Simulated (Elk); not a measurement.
# Collinear magnetic orders of GdCoC2 with Elk, part 2 of 2

A self-consistent run ends on one state, which hangs on the start. Several orders of GdCoC2 are started in Elk and their energies compared.

Elk 11.2.3 (patched build); PBE with U = 6.00 eV on Gd f; all-electron APW+lo, Dirac cores, scalar-relativistic bands.

So far. Step 2 (Order 1, typed as ferro ++): After 27 cycles the largest moment stands at 7.09 μB.

**3. Order 2, typed as antiferro q=(1/2,0,0) +-+-**

Reversing part of the moments tests the sign of the couplings between them.

The cell is doubled to 8 atoms to hold this order. Its mesh is chosen so that both cells sample the same points.

elk.in reads:

```
tasks
  0

xctype
  20

rgkmax
  7.0

nempty
  8

swidth
  0.001837

reducebf
  0.6

epsengy
  1e-05

maxscl
  100

lmaxi
  3

lmaxo
  10

lmaxapw
  10

spinpol
  .true.

sppath
  './'

avec
  13.76851650049 0.00000000000 0.00000000000
  0.00000000000 4.23656085109 5.67286341541
  0.00000000000 -4.23656085109 5.67286341541

atoms
  3
  'Gd.in'
  2
  0.0000000000 0.0038847200 0.0038847200   0.000000 0.000000 -0.500000
  0.5000000000 0.0038847200 0.0038847200   0.000000 0.000000 0.500000
  'Co.in'
  2
  0.2500000000 0.3882841200 0.3882841200   0.000000 0.000000 -0.200000
  0.7500000000 0.3882841200 0.3882841200   0.000000 0.000000 0.200000
  'C.in'
  4
  0.2500000000 0.8496853800 0.5431332200   0.000000 0.000000 0.000000
  0.7500000000 0.8496853800 0.5431332200   0.000000 0.000000 0.000000
  0.2500000000 0.5431332200 0.8496853800   0.000000 0.000000 0.000000
  0.7500000000 0.5431332200 0.8496853800   0.000000 0.000000 0.000000

ngridk
  4 8 8

dft+u
  1 1
  1 3 0.220496 0.000000
```

Run with:

```bash
$ OMP_NUM_THREADS=16 elk
```

Numbers of over 12 decimals in the logs are rounded to 6 here.

Log:

```text
Warning(init1): few empty states an atom for a second variation :    8.000000000
 they are its basis, with spin, DFT+U, afieldc (12 by default), in Hartree-Fock and RDMFT; 30 and more for pressures
Warning(linengy): could not find 1 linearisation energies in s.c. loop 1
Warning(linengy): could not find 1 linearisation energies in s.c. loop 2
Warning(linengy): could not find 1 linearisation energies in s.c. loop 3
Warning(linengy): could not find 1 linearisation energies in s.c. loop 4
Warning(linengy): could not find 1 linearisation energies in s.c. loop 5
Warning(linengy): could not find 1 linearisation energies in s.c. loop 6
Warning(linengy): could not find 1 linearisation energies in s.c. loop 7
Warning(linengy): could not find 1 linearisation energies in s.c. loop 8
Warning(linengy): could not find 1 linearisation energies in s.c. loop 9
Warning(linengy): could not find 1 linearisation energies in s.c. loop 10
Warning(linengy): could not find 1 linearisation energies in s.c. loop 11
Warning(linengy): could not find 1 linearisation energies in s.c. loop 12
Warning(linengy): could not find 1 linearisation energies in s.c. loop 13
Warning(linengy): could not find 1 linearisation energies in s.c. loop 14
Warning(linengy): could not find 1 linearisation energies in s.c. loop 15
Warning(linengy): could not find 1 linearisation energies in s.c. loop 16
Warning(linengy): could not find 1 linearisation energies in s.c. loop 17
Warning(linengy): could not find 1 linearisation energies in s.c. loop 18
Warning(linengy): could not find 1 linearisation energies in s.c. loop 19
Warning(linengy): could not find 1 linearisation energies in s.c. loop 20
Warning(linengy): could not find 1 linearisation energies in s.c. loop 21
Warning(linengy): could not find 1 linearisation energies in s.c. loop 22
Warning(linengy): could not find 1 linearisation energies in s.c. loop 23
Warning(linengy): could not find 1 linearisation energies in s.c. loop 24
Warning(linengy): could not find 1 linearisation energies in s.c. loop 25
Warning(linengy): could not find 1 linearisation energies in s.c. loop 26
Warning(gndstate): core states of species 2 leak from the muffin-tin :   0.6307089949E-03
Warning(gndstate): core states of species 3 leak from the muffin-tin :   0.4206736554E-03

--- INFO.OUT ---
┌─────────────────────────┐
│ Elk code version 11.2.3 │
└─────────────────────────┘

All units are atomic (Hartree, Bohr, etc.)

┌─────────────────────────────────────────────────┐
│ Ground-state run starting from atomic densities │
└─────────────────────────────────────────────────┘

Lattice vectors :
   13.76851650       0.000000000       0.000000000
   0.000000000       4.236560851       5.672863415
   0.000000000      -4.236560851       5.672863415

Species : 1 (Gd)
 parameters loaded from : Gd.in
 name : gadolinium
 nuclear charge    :   -64.00000000
 electronic charge :    64.00000000
 atomic mass :    286649.2145
 muffin-tin radius :    2.800000000
 number of radial points in muffin-tin :   1393
 inner part over the whole radius :   0.9992705866E-02
 number on inner part of muffin-tin    :    998
 approximate nuclear radius :   0.9600684756E-04
 number of mesh points to nuclear radius :    511
 atomic positions (lattice), magnetic fields (Cartesian) :
  1 :   0.00000000  0.00000000  0.00000000    0.00000000  0.00000000 -0.50000000
  2 :   0.50000000  0.00000000  0.00000000    0.00000000  0.00000000  0.50000000

Species : 2 (Co)
 parameters loaded from : Co.in
 name : cobalt
 nuclear charge    :   -27.00000000
 electronic charge :    27.00000000
 atomic mass :    107428.6517
 muffin-tin radius :    2.356084014
 number of radial points in muffin-tin :    993
 inner part over the whole radius :   0.9895059014E-02
 number on inner part of muffin-tin    :    700
 approximate nuclear radius :   0.7243775530E-04
 number of mesh points to nuclear radius :    333
 atomic positions (lattice), magnetic fields (Cartesian) :
  1 :   0.25000000  0.38439940  0.38439940    0.00000000  0.00000000 -0.20000000
  2 :   0.75000000  0.38439940  0.38439940    0.00000000  0.00000000  0.20000000

Species : 3 (C)
 parameters loaded from : C.in
 name : carbon
 nuclear charge    :   -6.000000000
 electronic charge :    6.000000000
 atomic mass :    21894.16674
 muffin-tin radius :    1.250419809
 number of radial points in muffin-tin :    593
 inner part over the whole radius :   0.9863276675E-02
 number on inner part of muffin-tin    :    401
 approximate nuclear radius :   0.4747601631E-04
 number of mesh points to nuclear radius :    170
 atomic positions (lattice), magnetic fields (Cartesian) :
  1 :   0.25000000  0.84580066  0.53924850    0.00000000  0.00000000  0.00000000
  2 :   0.75000000  0.84580066  0.53924850    0.00000000  0.00000000  0.00000000
  3 :   0.25000000  0.53924850  0.84580066    0.00000000  0.00000000  0.00000000
  4 :   0.75000000  0.53924850  0.84580066    0.00000000  0.00000000  0.00000000

Total number of atoms per unit cell :    8
Total muffin-tin volume :    326.2323650
 ratio of muffin-tin to unit cell volume :   0.4929400713

Spin treatment :
 spin-polarised
 global magnetic field (Cartesian) :    0.000000000       0.000000000       0.000000000
 collinear magnetisation in z-direction

Number of Bravais lattice symmetries :    8
Number of crystal symmetries         :    4
[...]
DFT+U calculation
 fully localised limit (FLL)
 see Phys. Rev. B 52, R5467 (1995)
 species : 1 (Gd), l = 3, U =   0.22049600, J =   0.00000000

Smearing type :    3
 Fermi-Dirac
Smearing width :   0.1837000000E-02
Effective electronic temperature (K) :    580.0787206

Mixing type :    3
 Broyden mixing, J. Phys. A: Math. Gen. 17, L317 (1984)

Kohn-Sham potential initialised from atomic data

┌──────────────────────────────┐
│ Self-consistent loop started │
└──────────────────────────────┘

┌─────────────────┐
│ Loop number : 1 │
└─────────────────┘

Energies :
 Fermi                       :     0.214729
 sum of occupied eigenvalues :     -15580.997643084
 electron kinetic            :      27572.336264331
 core electron kinetic       :      26864.483078990
 Coulomb                     :     -52434.396863829
 Coulomb potential           :     -42321.442784533
 nuclear-nuclear             :     -2547.7844435392
 electron-nuclear            :     -57504.874428149
 Hartree                     :      7618.2620078590
 Madelung                    :     -31273.675471562
 xc potential                :     -830.59359681246
 xc effective B-field        :     -1.407268
 external B-field            :      0.000000
 exchange                    :     -631.19986204283
 correlation                 :     -10.680828900089
 DFT+U                       :      1.513050
 electron entropic           :    -0.15566497061954E-02
 total energy                :     -25502.429796722
 (external B-field energy excluded from total)

Density of states at Fermi energy :    138.7804685
 (states/Hartree/unit cell)

Estimated indirect band gap :   0.9251615197E-04
 from k-point 80 to k-point 56
Estimated direct band gap   :   0.1670819997E-02
 at k-point 60

Charges :
 core                        :    124.0000000
 valence                     :    82.00000000
 interstitial                :    13.63710399
 muffin-tins (core leakage)
  species : 1 (Gd)
   atom 1                    :    61.65299249     (  0.1026055929E-04)
   atom 2                    :    61.65299249     (  0.1026055929E-04)
  species : 2 (Co)
   atom 1                    :    26.50795599     (  0.6416770059E-03)
   atom 2                    :    26.50795599     (  0.6416770059E-03)
  species : 3 (C)
   atom 1                    :    4.010249762     (  0.4214276838E-03)
   atom 2                    :    4.010249762     (  0.4214276838E-03)
   atom 3                    :    4.010249762     (  0.4214276838E-03)
   atom 4                    :    4.010249762     (  0.4214276838E-03)
 total in muffin-tins        :    192.3628960
 total calculated charge     :    205.9968820
 total charge                :    206.0000000
 error                       :   0.3117974257E-02

Moments :
 interstitial                :  -0.4100630759E-16
 muffin-tins
  species : 1 (Gd)
   atom 1                    :    6.942819781
   atom 2                    :   -6.942819781
  species : 2 (Co)
   atom 1                    :    1.340554188
   atom 2                    :   -1.340554188
  species : 3 (C)
   atom 1                    :  -0.4093836186E-01
   atom 2                    :   0.4093836186E-01
   atom 3                    :  -0.4093836186E-01
   atom 4                    :   0.4093836186E-01
 total in muffin-tins        :    0.000000000
 total moment                :  -0.4100630759E-16

[... earlier loops left out ...]

┌──────────────────┐
│ Loop number : 26 │
└──────────────────┘

Energies :
 Fermi                       :     0.363890
 sum of occupied eigenvalues :     -15559.566569950
 electron kinetic            :      27581.302899474
 core electron kinetic       :      26864.976375351
 Coulomb                     :     -52441.470908419
 Coulomb potential           :     -42303.309768210
 nuclear-nuclear             :     -2547.7844435392
 electron-nuclear            :     -57537.465368149
 Hartree                     :      7643.7789032687
 Madelung                    :     -31289.816024314
 xc potential                :     -836.18750079055
 xc effective B-field        :     -1.372200
 external B-field            :      0.000000
 exchange                    :     -631.15353079599
 correlation                 :     -10.726668519920
 DFT+U                       :      1.543200
 electron entropic           :    -0.95236350044638E-03
 total energy                :     -25500.505960754
 (external B-field energy excluded from total)

Density of states at Fermi energy :    85.40276081
 (states/Hartree/unit cell)

Estimated indirect band gap :   0.7395566600E-04
 from k-point 93 to k-point 54
Estimated direct band gap   :   0.3988360953E-02
 at k-point 31

Charges :
 core                        :    124.0000000
 valence                     :    82.00000000
 interstitial                :    13.67467532
 muffin-tins (core leakage)
  species : 1 (Gd)
   atom 1                    :    62.16973788     (  0.9916596838E-05)
   atom 2                    :    62.16973788     (  0.9916596838E-05)
  species : 2 (Co)
   atom 1                    :    26.63844121     (  0.6307089949E-03)
   atom 2                    :    26.63844121     (  0.6307089949E-03)
  species : 3 (C)
   atom 1                    :    3.677241624     (  0.4206736554E-03)
   atom 2                    :    3.677241624     (  0.4206736554E-03)
   atom 3                    :    3.677241624     (  0.4206736554E-03)
   atom 4                    :    3.677241624     (  0.4206736554E-03)
 total in muffin-tins        :    192.3253247
 total calculated charge     :    205.9969473
 total charge                :    206.0000000
 error                       :   0.3052737428E-02

Moments :
 interstitial                :   0.3871258853E-17
 muffin-tins
  species : 1 (Gd)
   atom 1                    :    7.074389194
   atom 2                    :   -7.074389194
  species : 2 (Co)
   atom 1                    :   0.4311662770E-04
   atom 2                    :  -0.4311662770E-04
  species : 3 (C)
   atom 1                    :   0.6165684213E-07
   atom 2                    :  -0.6165684213E-07
   atom 3                    :   0.6165684213E-07
   atom 4                    :  -0.6165684213E-07
 total in muffin-tins        :    0.000000000
 total moment                :   0.3871258853E-17

┌──────────────────────────────┐
│ Self-consistent loop stopped │
└──────────────────────────────┘

Warning : core states of species 2 leak from the muffin-tin :   0.6307089949E-03

Warning : core states of species 3 leak from the muffin-tin :   0.4206736554E-03

Wrote STATE.OUT
```

It took 52 min on 16 threads of Arm Neoverse V1, shared host; peak memory 3.7 GiB.

Spin moment in the muffin-tin sphere by atom:

```csv
atom,spin moment in the muffin-tin sphere (μB)
Gd1,7.07
Gd2,-7.07
Co3,0.00
Co4,0.00
C5,0.00
C6,0.00
C7,0.00
C8,0.00
```

Numbers from this step:

```yaml
density_of_states_at_the_fermi_level: 3.138 states/eV/cell
moment_between_the_spheres: 0 μB
magnetization: 0 μB
final_state: antiferromagnetic
```

The moments seeded on 2 Co atoms fell under 0.15 μB.

It lies 2.39 meV a seeded atom over the first start, and its largest moment is 7.07 μB against 7.09 μB.

**4. Order 3, typed as no spin polarisation**

This run holds no moments, which gives a state to set the others against.

elk.in reads:

```
tasks
  0

xctype
  20

rgkmax
  7.0

nempty
  8

swidth
  0.001837

epsengy
  1e-05

maxscl
  100

lmaxi
  3

lmaxo
  10

lmaxapw
  10

sppath
  './'

avec
  6.88425825024 0.00000000000 0.00000000000
  0.00000000000 4.23656085109 5.67286341541
  0.00000000000 -4.23656085109 5.67286341541

atoms
  3
  'Gd.in'
  1
  0.0000000000 0.0038847200 0.0038847200   0.000000 0.000000 0.000000
  'Co.in'
  1
  0.5000000000 0.3882841200 0.3882841200   0.000000 0.000000 0.000000
  'C.in'
  2
  0.5000000000 0.8496853800 0.5431332200   0.000000 0.000000 0.000000
  0.5000000000 0.5431332200 0.8496853800   0.000000 0.000000 0.000000

ngridk
  8 8 8

dft+u
  1 1
  1 3 0.220496 0.000000
```

Run with:

```bash
$ OMP_NUM_THREADS=16 elk
```

Log:

```text
Warning(init1): few empty states an atom for a second variation :    8.000000000
 they are its basis, with spin, DFT+U, afieldc (12 by default), in Hartree-Fock and RDMFT; 30 and more for pressures
Warning(linengy): could not find 1 linearisation energies in s.c. loop 1
Warning(linengy): could not find 1 linearisation energies in s.c. loop 2
Warning(linengy): could not find 1 linearisation energies in s.c. loop 3
Warning(linengy): could not find 1 linearisation energies in s.c. loop 4
[...]
species : 3 (C)
   atom 1                    :    3.788394668     (  0.4203577081E-03)
   atom 2                    :    3.788394668     (  0.4203577081E-03)
 total in muffin-tins        :    95.76623068
 total calculated charge     :    102.9984628
 total charge                :    103.0000000
[...]
┌──────────────────────────────┐
│ Self-consistent loop stopped │
└──────────────────────────────┘

Warning : core states of species 2 leak from the muffin-tin :   0.6411320695E-03

Warning : core states of species 3 leak from the muffin-tin :   0.4203577081E-03

Wrote STATE.OUT

[key lines of the parts left out:]
total energy                :     -12756.329242826
```

The job ended after 13 min (16 threads; peak memory 1.6 GiB).

No converged result was reached; the numbers in the log don't describe the system.

The energy still jumps by eV from cycle to cycle: the cycles are not settling, and other mixing or another start is needed.

After 100 loops the RMS change of the potential stands at 4e-01 Ha, and it does not fall steadily.

**5. The states side by side**

These are free energies at a smearing of 0.05 eV, so its entropy term is in the differences. They are divided by the number of seeded atoms, so that cells of unlike size compare. Wavevectors q in the names are fractions of the reciprocal vectors of the first run's cell.

Orders:

```csv
start,final state,typed order kept,energy over the lowest (meV a seeded atom),largest sphere moment (μB),net moment (μB a primitive cell),DOS at the Fermi level (states/eV a primitive cell),mesh matched,CPU time (s)
ferro ++,ferromagnetic,no,0,7.091,7.034,1.522,yes,11740
"antiferro q=(1/2,0,0) +-+-",antiferromagnetic,no,2.389,7.074,0,1.569,yes,42809
```

**6. Summary of results**

| Quantity | Value |
| --- | --- |
| lowest state found | ferromagnetic (typed ferro ++) |
| largest site moment | 7.09 μB |
| next state | antiferromagnetic, 2.39 meV a seeded atom higher |

**Reading.** The lowest state found is ferromagnetic, reached from the start ferro ++, with moments up to 7.09 μB. The two lowest states lie so close that the mesh, the functional or spin–orbit coupling could swap them. The divisor counts seeded atoms that end without a moment (1 of 2 in the lowest run); counted by the atoms that keep one, the energies are 2 times larger. 1 start gave no converged result and is missing from the ranking; the run without spin is the one. This is the lowest of 2 finished starts, no proof of the ground state. The f shell is half filled, so the spin-only picture is fair. A linearisation energy was not found in some loops, which can move the energies.

[Logs and program files are shortened in this print: banners, set-up blocks, solver, clock and traceback lines can be left out without a mark of their own.]

[Logs are printed without paths, hosts, clocks, repeated set-up lines and the standing remarks that a program may print on its own settings, such as how far it seeks lower states.]

[Hosts, paths, dates, database ids (printed as entryN), source tags and the programs' standing remarks are cut or masked in the printed files.]

[Where a cell is said to come from a database of computed structures, the database is the Materials Project.]
